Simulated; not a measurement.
**Charge state +1 of H_i (bond centre, by F) in ScF3 (Pm-3m)**

One charge state (+1) of a hydrogen interstitial in ScF3 (Pm-3m), run in a cell of 48 host atoms with 1 H put in.

Method: plane-wave PAW DFT, LDA; relaxation and single points of a defect supercell at fixed charge in a uniform background.

## Step 1: The starting structure

The cell holds 49 atoms: 12 Sc, 36 F and 1 H. Its edges and angles: a = 8.884 Å, b = 8.884 Å, c = 11.238 Å, α = 71.6°, β = 71.6°, γ = 66.4°. It derives from ScF3 (space group Pm-3m). Nearest the centre at fractional (0.500, 0.250, 0.500): H49 at 0.00 Å, F14 at 0.99 Å, Sc28 at 0.99 Å, F43 at 2.22 Å, F34 at 2.22 Å, F46 at 2.22 Å, F36 at 2.22 Å, Sc5 at 2.98 Å. The cell carries charge +1.

As a file:

```xyz
49
Lattice="-2.8094 4.8660 6.8816 5.6188 0.0000 6.8816 5.6188 9.7321 0.0000" Properties=species:S:1:pos:R:3 pbc="T T T"
Sc    0.0000    0.0000    0.0000
Sc    2.8094    1.6220    2.2939
Sc    5.6188    3.2440    4.5877
Sc    0.0000    3.2440    4.5877
Sc    2.8094    4.8660    6.8816
Sc    5.6188    6.4880    9.1755
F     1.4047    0.8110    1.1469
F     4.2141    2.4330    3.4408
F     7.0235    4.0550    5.7347
F     1.4047    4.0550    5.7347
F     4.2141    5.6771    8.0286
F     4.2141    2.4330   10.3224
F     0.0000    4.8660    3.4408
F     2.8094    6.4880    5.7347
F     2.8094    3.2440    8.0286
F     0.0000    8.1101    8.0286
F     0.0000    4.8660   10.3224
F     2.8094    6.4880   12.6163
F     1.4047    2.4330    3.4408
F     4.2141    4.0550    5.7347
F     7.0235    5.6770    8.0286
F    -1.4047    4.0550    5.7347
F     1.4047    5.6770    8.0286
F     4.2141    7.2990   10.3224
Sc    2.8094    4.8660    0.0000
Sc    5.6188    6.4880    2.2939
Sc    8.4282    8.1101    4.5877
Sc    2.8094    8.1101    4.5877
Sc    5.6188    9.7321    6.8816
Sc    8.4282   11.3541    9.1755
F     4.2141    5.6771    1.1469
F     7.0235    7.2991    3.4408
F     9.8329    8.9211    5.7347
F     4.2141    8.9211    5.7347
F     7.0235   10.5431    8.0286
F     7.0235    7.2991   10.3224
F     2.8094    9.7321    3.4408
F     5.6188   11.3541    5.7347
F     5.6188    8.1101    8.0286
F     2.8094   12.9761    8.0286
F     2.8094    9.7321   10.3224
F     5.6188   11.3541   12.6163
F     4.2141    7.2990    3.4408
F     7.0235    8.9210    5.7347
F     9.8329   10.5431    8.0286
F     1.4047    8.9210    5.7347
F     4.2141   10.5431    8.0286
F     7.0235   12.1651   10.3224
H     2.8148    7.2990    5.1612
```

Known beforehand: the electronic dielectric constant, 2.25, and the static one, 8.33, from a response run on this crystal (DFPT, PBEsol) at that run's own cell.

The cell's shortest repeat is 8.9 Å.

## Step 2: Geometry, LDA

Each atom starts 0.05 Å or so off its site in a random direction. Forces are taken at the zone centre alone. The cell holds 1 electron fewer than the neutral one, with a uniform background that keeps it neutral on the whole.

qp1.relax_smeared/input.yaml reads:

```yaml
crystal:
  lattice:
    - [-2.80940476, 4.86603183, 6.88161697]
    - [5.61880952, 5.0e-08, 6.881617]
    - [2.80940476, 4.86603178, -3.0e-08]
  atoms:
    - { symbol: Sc, position: [0.0, 0.0, 0.0] }
    - { symbol: Sc, position: [0.0, 0.33333333, 0.33333333] }
    - { symbol: Sc, position: [0.0, 0.66666667, 0.66666667] }
    - { symbol: Sc, position: [0.5, 0.16666667, 0.16666667] }
    - { symbol: Sc, position: [0.5, 0.5, 0.5] }
    - { symbol: Sc, position: [0.5, 0.83333333, 0.83333333] }
    - { symbol: F, position: [1.75e-06, 0.16666491, 0.16666842] }
    - { symbol: F, position: [1.75e-06, 0.49999825, 0.50000175] }
    - { symbol: F, position: [1.75e-06, 0.83333158, 0.83333509] }
    - { symbol: F, position: [0.50000175, 0.33333158, 0.33333509] }
    - { symbol: F, position: [0.50000175, 0.66666491, 0.66666842] }
    - { symbol: F, position: [0.50000175, 0.99999825, 1.75e-06] }
    - { symbol: F, position: [0.49999825, 1.75e-06, 0.50000175] }
    - { symbol: F, position: [0.49999825, 0.33333509, 0.83333509] }
    - { symbol: F, position: [0.49999825, 0.66666842, 0.16666842] }
    - { symbol: F, position: [0.99999825, 0.16666842, 0.66666842] }
    - { symbol: F, position: [0.99999825, 0.50000175, 1.75e-06] }
    - { symbol: F, position: [0.99999825, 0.83333509, 0.33333509] }
    - { symbol: F, position: [0.25, 0.25, 0.24999649] }
    - { symbol: F, position: [0.25, 0.58333333, 0.58332983] }
    - { symbol: F, position: [0.25, 0.91666667, 0.91666316] }
    - { symbol: F, position: [0.75, 0.08333333, 0.08332983] }
    - { symbol: F, position: [0.75, 0.41666667, 0.41666316] }
    - { symbol: F, position: [0.75, 0.75, 0.74999649] }
  supercell: [1, 1, 2]
  defects:
    - { interstitial: { symbol: H, position: [0.499517, 0.250483, 0.500241] } }
total_charge: 1
basis:
  ecutwfc: 700
  xc_grid: 2
hamiltonian:
  xc: lda
kpoints:
  mp_grid: { grid: [1, 1, 1] }
scf:
  occupations: { method: fermi_dirac, width: 0.01 }
  max_iter: 80
output:
  forces: true
  charged_corrections: { epsilon: 2.25, static_epsilon: 8.33 }
relax:
  f_tol: 0.01
  max_steps: 80
  random_displacement: { amplitude: 0.05, seed: 7 }
checkpoint:
  write: "../qp1.relax_smeared.run"
  compress: false
  write_wavefunctions: true
  write_every: 100000
```

Started as:

```
$ dft run input.yaml --threads 4 --pin off --max-ram 7536MiB --backend cpu --events-out ev --progress --plain --runs-dir out
```

Numbers of over 12 decimals in the logs are rounded to 6 here.

What it wrote:

```text
[... repeated set-up lines and file paths are left out, and long positions are rounded to six places ...]
Engine: dft, x86_64-unknown-linux-gnu
Pseudopotentials: kind: paw
Pseudopotential: Sc, paw, valence charge 11, recommended cutoff 420 eV (normal), Sc.paw
Pseudopotential: F, paw, valence charge 7, recommended cutoff 420 eV (normal), F.paw
Pseudopotential: H, paw, valence charge 1, recommended cutoff 420 eV (normal), H.paw
Functional definition: SPW92
  exchange = slater_x
  correlation = pw_c
Crystal: 49 atoms, lattice volume = 752.610 Å³
Basis set: ecut = 700 eV, 31623 PW (Γ), exchange–correlation on 160×160×200 points (8 copies of the dense FFT grid, shifted against one another)
Bands: 241, of which v1, the nominal top of the filled ones, is band 192 counted from 1 (191 counted from 0)
Symmetry: 1 space group operations
k-points: 1
Non-local potential: Sc, projectors of the file, l = 0: 3, l = 1: 2, l = 2: 3, l = 3: 1
Non-local potential: F, projectors of the file, l = 0: 2, l = 1: 2, l = 2: 1
Non-local potential: H, projectors of the file, l = 0: 2, l = 1: 1
PAW form: soft (Blöchl's): semilocal exchange-correlation on the pseudo side does not see the compensation charge
PAW frozen core: Sc, regenerated for the run's functional, and the local potential with it (the file was generated under x = pbe(κ = 0.804, μ = 0.219515), c = pbe(β = 0.066725))
PAW frozen core: F, regenerated for the run's functional, and the local potential with it (the file was generated under x = pbe(κ = 0.804, μ = 0.219515), c = pbe(β = 0.066725))
PAW one-centre angular grid: Sc, 590 points (default); XC on 64 Gauss nodes
PAW one-centre angular grid: F, 110 points (default); XC on 64 Gauss nodes
PAW one-centre angular grid: H, 110 points (default); XC on 64 Gauss nodes
Initial density: superposition of atomic densities (neutral atoms scaled as one to the charged cell's electrons: chi_scale 0, normalization atom), corrected by the library's trained network
Initial wavefunctions: pseudopotential atomic-orbital guess
Functional: x = slater, c = lda
SCF iter   1: F=—  HF=-53739.038513 eV  |F-HF|=—  |Δ(HF+E_count)|=         —  Δρ=1.96e-2  dr2=3.57e0  ethr=1.77e-3  ⟨swp⟩=5.0  Hψ=875  notcnv=0  defer=18
preconditioner: auto → Resta (q_TF=auto, 2.439 Å⁻¹)  ε∞=3.3  [insulator: Δε(μ)=5.222 eV  Ē_g=17.011 eV  σ=0.010 eV  W_gap=1.00  n_scr=198 (ndim 8)  ℏωp=25.7 eV  f_vac=0.287  D(μ)=0.00/eV (n_scr^D=0)  ε∞_Penn≈3.3]
SCF iter   2: F=—  HF=-53738.008305 eV  |F-HF|=—  |Δ(HF+E_count)|=    1.03e0  Δρ=8.08e-3  dr2=5.52e-1  ethr=9.30e-4  ⟨swp⟩=3.0  Hψ=478  notcnv=0  defer=45
SCF iter   3: F=—  HF=-53737.835391 eV  |F-HF|=—  |Δ(HF+E_count)|=   1.73e-1  Δρ=3.97e-3  dr2=1.37e-1  ethr=1.44e-4  ⟨swp⟩=3.0  Hψ=478  notcnv=0  defer=45
SCF iter   4: F=—  HF=-53737.794120 eV  |F-HF|=—  |Δ(HF+E_count)|=   4.13e-2  Δρ=1.61e-3  dr2=2.45e-2  ethr=3.57e-5  ⟨swp⟩=3.0  Hψ=395  notcnv=0  defer=45
SCF iter   5: F=—  HF=-53737.786027 eV  |F-HF|=—  |Δ(HF+E_count)|=   8.09e-3  Δρ=7.86e-4  dr2=5.68e-3  ethr=6.38e-6  ⟨swp⟩=3.0  Hψ=426  notcnv=0  defer=45
SCF iter   6: F=—  HF=-53737.784624 eV  |F-HF|=—  |Δ(HF+E_count)|=   1.40e-3  Δρ=4.29e-4  dr2=1.32e-3  ethr=1.48e-6  ⟨swp⟩=2.0  Hψ=344  notcnv=0  defer=45
SCF iter   7: F=—  HF=-53737.785192 eV  |F-HF|=—  |Δ(HF+E_count)|=   5.67e-4  Δρ=9.52e-5  dr2=1.05e-4  ethr=3.45e-7  ⟨swp⟩=2.0  Hψ=379  notcnv=0  defer=45
SCF iter   8: F=—  HF=-53737.785211 eV  |F-HF|=—  |Δ(HF+E_count)|=   1.97e-5  Δρ=7.30e-5  dr2=2.88e-5  ethr=2.73e-8  ⟨swp⟩=3.0  Hψ=376  notcnv=0  defer=45
SCF iter   9: F=-53737.785211 eV  HF=-53737.785210 eV  |F-HF|=1.68e-6  |Δ(HF+E_count)|=   1.68e-6  Δρ=1.67e-5  dr2=2.01e-6  ethr=6.51e-10  ⟨swp⟩=3.0  Hψ=884  notcnv=0
SCF 1 converged in 9 iterations: F = -53737.785211 eV  dr2 = 2.01e-6
  greatest PAW one-centre occupation: 1.003 electrons in one spin orbital (limit 2), on the Sc atom at site 27 (counted from 0), in its partial waves of l = 1
relax step   1: F+E_penalty+E_count = -53737.78521145 eV  Δ(F+E_penalty+E_count) = +0.000e0 eV  max|allowed force component| = 3.349e1 eV/Å  Δτ_max = 0.0000 Å  (9 SCF iters, dr2 threshold 2.50e-6 eV, accepted)
[... the SCF cycles and remarks between the steps are left out from here to the last step ...]
relax step   2: F+E_penalty+E_count = -53744.88510429 eV  Δ(F+E_penalty+E_count) = -7.100e0 eV  max|allowed force component| = 1.447e1 eV/Å  Δτ_max = 0.1307 Å  (7 SCF iters, dr2 threshold 1.00e-4 eV, accepted)
relax step   3: F+E_penalty+E_count = -53748.02021866 eV  Δ(F+E_penalty+E_count) = -3.135e0 eV  max|allowed force component| = 5.022e0 eV/Å  Δτ_max = 0.1700 Å  (6 SCF iters, dr2 threshold 1.00e-4 eV, accepted)
relax step   4: F+E_penalty+E_count = -53749.27283878 eV  Δ(F+E_penalty+E_count) = -1.253e0 eV  max|allowed force component| = 1.178e0 eV/Å  Δτ_max = 0.1642 Å  (6 SCF iters, dr2 threshold 1.00e-4 eV, accepted)
relax step   5: F+E_penalty+E_count = -53749.60186537 eV  Δ(F+E_penalty+E_count) = -3.290e-1 eV  max|allowed force component| = 1.562e0 eV/Å  Δτ_max = 0.2000 Å  (5 SCF iters, dr2 threshold 8.67e-5 eV, accepted)
relax step   6: F+E_penalty+E_count = -53750.01967785 eV  Δ(F+E_penalty+E_count) = -4.178e-1 eV  max|allowed force component| = 1.486e0 eV/Å  Δτ_max = 0.1948 Å  (5 SCF iters, dr2 threshold 1.00e-4 eV, accepted)
relax step   7: F+E_penalty+E_count = -53750.55206199 eV  Δ(F+E_penalty+E_count) = -5.324e-1 eV  max|allowed force component| = 1.698e0 eV/Å  Δτ_max = 0.1946 Å  (5 SCF iters, dr2 threshold 1.00e-4 eV, accepted)
relax step   8: F+E_penalty+E_count = -53751.09720071 eV  Δ(F+E_penalty+E_count) = -5.451e-1 eV  max|allowed force component| = 1.448e0 eV/Å  Δτ_max = 0.1946 Å  (5 SCF iters, dr2 threshold 1.00e-4 eV, accepted)
relax step   9: F+E_penalty+E_count = -53751.68074040 eV  Δ(F+E_penalty+E_count) = -5.835e-1 eV  max|allowed force component| = 1.339e0 eV/Å  Δτ_max = 0.1955 Å  (5 SCF iters, dr2 threshold 1.00e-4 eV, accepted)
relax step  10: F+E_penalty+E_count = -53752.02934720 eV  Δ(F+E_penalty+E_count) = -3.486e-1 eV  max|allowed force component| = 7.374e-1 eV/Å  Δτ_max = 0.1950 Å  (5 SCF iters, dr2 threshold 1.00e-4 eV, accepted)
relax step  11: F+E_penalty+E_count = -53752.23000742 eV  Δ(F+E_penalty+E_count) = -2.007e-1 eV  max|allowed force component| = 4.070e-1 eV/Å  Δτ_max = 0.2000 Å  (5 SCF iters, dr2 threshold 1.00e-4 eV, accepted)
relax step  12: F+E_penalty+E_count = -53752.35262206 eV  Δ(F+E_penalty+E_count) = -1.226e-1 eV  max|allowed force component| = 1.892e-1 eV/Å  Δτ_max = 0.2000 Å  (6 SCF iters, dr2 threshold 5.02e-5 eV, accepted)
relax step  13: F+E_penalty+E_count = -53752.36208771 eV  Δ(F+E_penalty+E_count) = -9.466e-3 eV  max|allowed force component| = 2.920e-1 eV/Å  Δτ_max = 0.1647 Å  (7 SCF iters, dr2 threshold 7.74e-6 eV, accepted)
relax step  14: F+E_penalty+E_count = -53752.33230947 eV  Δ(F+E_penalty+E_count) = +2.978e-2 eV  max|allowed force component| = 5.261e-1 eV/Å  Δτ_max = 0.1252 Å  (7 SCF iters, dr2 threshold 1.84e-5 eV, rejected (line search))
relax step  15: F+E_penalty+E_count = -53752.38743090 eV  Δ(F+E_penalty+E_count) = -2.534e-2 eV  max|allowed force component| = 5.269e-2 eV/Å  Δτ_max = 0.0626 Å  (8 SCF iters, accepted)
relax step  16: F+E_penalty+E_count = -53752.38839513 eV  Δ(F+E_penalty+E_count) = -9.642e-4 eV  max|allowed force component| = 1.424e-2 eV/Å  Δτ_max = 0.0165 Å  (7 SCF iters, dr2 threshold 1.74e-7 eV, accepted)
SCF iter   1: F=—  HF=-53752.387670 eV  |F-HF|=—  |Δ(HF+E_count)|=         —  Δρ=3.88e-4  dr2=2.57e-4  ethr=7.56e-7  ⟨swp⟩=5.0  Hψ=692  notcnv=0  defer=42
SCF iter   2: F=—  HF=-53752.387638 eV  |F-HF|=—  |Δ(HF+E_count)|=   3.16e-5  Δρ=1.96e-4  dr2=6.37e-5  ethr=6.70e-8  ⟨swp⟩=2.0  Hψ=279  notcnv=0  defer=42
SCF iter   3: F=—  HF=-53752.388505 eV  |F-HF|=—  |Δ(HF+E_count)|=   8.66e-4  Δρ=4.00e-5  dr2=7.30e-6  ethr=1.66e-8  ⟨swp⟩=2.0  Hψ=337  notcnv=0  defer=42
SCF iter   4: F=—  HF=-53752.388503 eV  |F-HF|=—  |Δ(HF+E_count)|=   1.36e-6  Δρ=1.24e-5  dr2=9.82e-7  ethr=1.90e-9  ⟨swp⟩=2.0  Hψ=376  notcnv=0  defer=42
SCF iter   5: F=—  HF=-53752.388503 eV  |F-HF|=—  |Δ(HF+E_count)|=   1.55e-7  Δρ=3.12e-6  dr2=1.07e-7  ethr=2.56e-10  ⟨swp⟩=2.0  Hψ=335  notcnv=0  defer=42
SCF iter   6: F=-53752.388503 eV  HF=-53752.388503 eV  |F-HF|=1.16e-8  |Δ(HF+E_count)|=  7.71e-10  Δρ=1.88e-6  dr2=2.26e-8  ethr=2.60e-11  ⟨swp⟩=4.0  Hψ=722  notcnv=0
SCF 17 converged in 6 iterations: F = -53752.388503 eV  dr2 = 2.26e-8
relax step  17: F+E_penalty+E_count = -53752.38850299 eV  Δ(F+E_penalty+E_count) = -1.079e-4 eV  max|allowed force component| = 6.324e-3 eV/Å  Δτ_max = 0.0085 Å  (6 SCF iters, accepted)
NSCF: frozen V_eff on 1 k-points
the band table was solved once a step of the walk had ended and its energy, with any forces and stress, was formed, with the checks that follow a solve (937 applications of the Hamiltonian). They found nothing against the state; [...]
SCF converged after 6 iterations
Free energy (F): -53752.388503 eV
Harris-Foulkes:  -53752.388503 eV  (|F-HF|=1.16e-8)
Internal energy: -53752.388503 eV  (E = F + TS)
E sigma→0 (E₀):  -53752.388503 eV
Fermi energy:    2.784306 eV
--- Per-component energies (eV) ---
  E_band       = -4681.245392
  E_kinetic    = 10531.408052
  E_local      = -40047.558265  (includes V_loc(G=0)·N_el)
  E_nonlocal   = 3701.381220
  E_hartree    = 15053.861633
  E_xc         = -4053.773187
  E_vxc        = -5188.600424  (∫ρ·V_xc dr)
  E_paw        = -17652.516005  (= ΣΔE_a)
  E_vpaw       = -3785.607337  (= ΣTr[D̂ρ^β])
  E_aug_tail   = 0.005009  (compensation charges beyond the density's cutoff)
  E_ewald      = -21292.933095
  E_core_change = 7.736135  (= ΣΔE_core)
  E_smearing   = -0.000000  (= −TS)
  E_closure    = -0.000000  (closes the sum)
  E_deformation_potential = 10.973350  (in the stress; not in F)
  Σ components = -53752.388503   (vs F -53752.388503, Δ=0.00e0)
--- Forces (eV/Å), atoms counted from 1 ---
  atom   1  Sc     0.00152097     0.00357529    -0.00154811
  atom   2  Sc    -0.00138406    -0.00200525     0.00087838
  [... 2 atoms left out ...]
  atom   5  Sc    -0.00225639     0.00203251    -0.00285238
  [... 5 atoms left out ...]
  atom  11  F      0.00248716     0.00256140     0.00216007
  [... 2 atoms left out ...]
  atom  14  F     -0.00112762    -0.00293667     0.00455682
  [... 13 atoms left out ...]
  atom  28  Sc     0.00141231    -0.00290778     0.00078653
  [... 5 atoms left out ...]
  atom  34  F     -0.00078834    -0.00143217     0.00026690
  [... 1 atom left out ...]
  atom  36  F      0.00141111     0.00057495     0.00166675
  atom  37  F     -0.00083258     0.00111098     0.00080894
  [... 5 atoms left out ...]
  atom  43  F      0.00011454    -0.00016521     0.00017530
  [... 2 atoms left out ...]
  atom  46  F     -0.00572192     0.00632380     0.00386489
  [... 2 atoms left out ...]
  atom  49  H      0.00249769    -0.00265149    -0.00253683
  max |Σ_I F_I| component: 2.64e-5 eV/Å
--- Charged-cell corrections in eV (Makov–Payne, q = +1.000 e, ε = 8.330) ---
  F (periodic)     = -53752.388503  (uncorrected; the corrections below are reported, never added to it)
  E_corr1          = +0.268071  (monopole, q²α_M/2εL)
  F Makov-Payne    = -53752.120432  (F + E_corr1; no measured alignment; for a localised charge, not one spread in a band: unchecked)
  no potential alignment in this run, which stands beside a crystal: run the host's input off dft write-host-input, and read the two finished runs by dft place-levels (neither reads a slab, a wire or a sheet, whose cell leaves a vacuum)
--- Band table (eV) ---
  k-point 0: bands = ["-46.0779", "-45.6707", "-45.6672", "-45.5230", [... 233 left out ...] "8.8158", "8.9559", "9.0499", "9.0716"]
--- Relaxed structure (17 steps of the walk, 16 accepted, 0 SCFs on fresh bases) ---
  F+E_penalty+E_count = -53752.38850299 eV   max|allowed force component| = 6.324e-3 eV/Å
  atoms:
    - { symbol: Sc, position: [-0.004595, 0.001462, 0.000534] }
    - { symbol: Sc, position: [0.000271, 0.336493, 0.163033] }
    [... 2 atoms left out ...]
    - { symbol: Sc, position: [0.500289, 0.500835, 0.249472] }
    [... 5 atoms left out ...]
    - { symbol: F, position: [0.501135, 0.659165, 0.340677] }
    [... 2 atoms left out ...]
    - { symbol: F, position: [0.549054, 0.310364, 0.415172] }
    [... 13 atoms left out ...]
    - { symbol: Sc, position: [0.468769, 0.164465, 0.600570] }
    [... 5 atoms left out ...]
    - { symbol: F, position: [0.485013, 0.335534, 0.666410] }
    [... 1 atom left out ...]
    - { symbol: F, position: [0.498681, 1.004412, 0.501183] }
    - { symbol: F, position: [0.512513, -0.007850, 0.750451] }
    [... 5 atoms left out ...]
    - { symbol: F, position: [0.231904, 0.257588, 0.619655] }
    [... 2 atoms left out ...]
    - { symbol: F, position: [0.743290, 0.111964, 0.516345] }
    [... 2 atoms left out ...]
    - { symbol: H, position: [0.685822, 0.213524, 0.443431] }
```

The job ended after 54 s (4 threads of Intel Xeon 6975P-C (Granite Rapids), shared host; peak memory 1.5 GiB; 3.3 min of CPU time).

The steps of the relaxation:

```csv
step,energy less that of the first step (eV),largest force component (eV/Å)
1,0.0000,33.4866
2,-7.0999,14.4707
3,-10.2350,5.0218
4,-11.4876,1.1776
5,-11.8167,1.5624
6,-12.2345,1.4858
7,-12.7669,1.6976
8,-13.3120,1.4482
9,-13.8955,1.3394
10,-14.2441,0.7374
11,-14.4448,0.4070
12,-14.5674,0.1892
13,-14.5769,0.2920
14,-14.5471,0.5261
15,-14.6022,0.0527
16,-14.6032,0.0142
17,-14.6033,0.0063
```

Relaxation step 14 was tried and not accepted.

The atoms that moved most (Å, from the sites as typed, ahead of the random displacement, the mean shift of all atoms taken out):

```csv
atom,dx,dy,dz,length
H49,-1.054,0.360,1.031,1.518
F14,-0.279,0.231,0.182,0.406
F46,0.033,-0.272,0.154,0.315
F20,-0.011,0.275,-0.133,0.306
Sc28,0.168,0.023,-0.227,0.284
F42,0.179,-0.157,-0.121,0.267
F44,0.031,-0.203,0.008,0.206
F15,0.149,-0.030,-0.129,0.199
```

The largest force component ends at 0.0063 eV/Å, within the tolerance of 0.01 eV/Å. The energy fell by 14.60 eV, counted from the randomly displaced start.

Neighbours of H49 at the end:

```csv
atom,distance (Å)
F46,1.084
F14,1.246
Sc28,2.249
F16,2.511
F36,2.768
F23,2.793
F34,2.825
Sc25,2.899
```

Among the atoms that came to bonding distance: F46–H49 1.08 Å (from 2.22).

[end of part 1 of 2]

[Logs are printed without paths, hosts, clocks, repeated set-up lines and the standing remarks that a program may print on its own settings, such as how far it seeks lower states.]

[Hosts, paths, dates, database ids (printed as entryN), source tags and the programs' standing remarks are cut or masked in the printed files.]

[A defect's name tells the site on which it was built; relaxed atoms can leave that site.]

[For some hosts the program warned that the k-mesh of the response run may be too coarse for force constants and the static dielectric constant; such warnings are not shown here.]
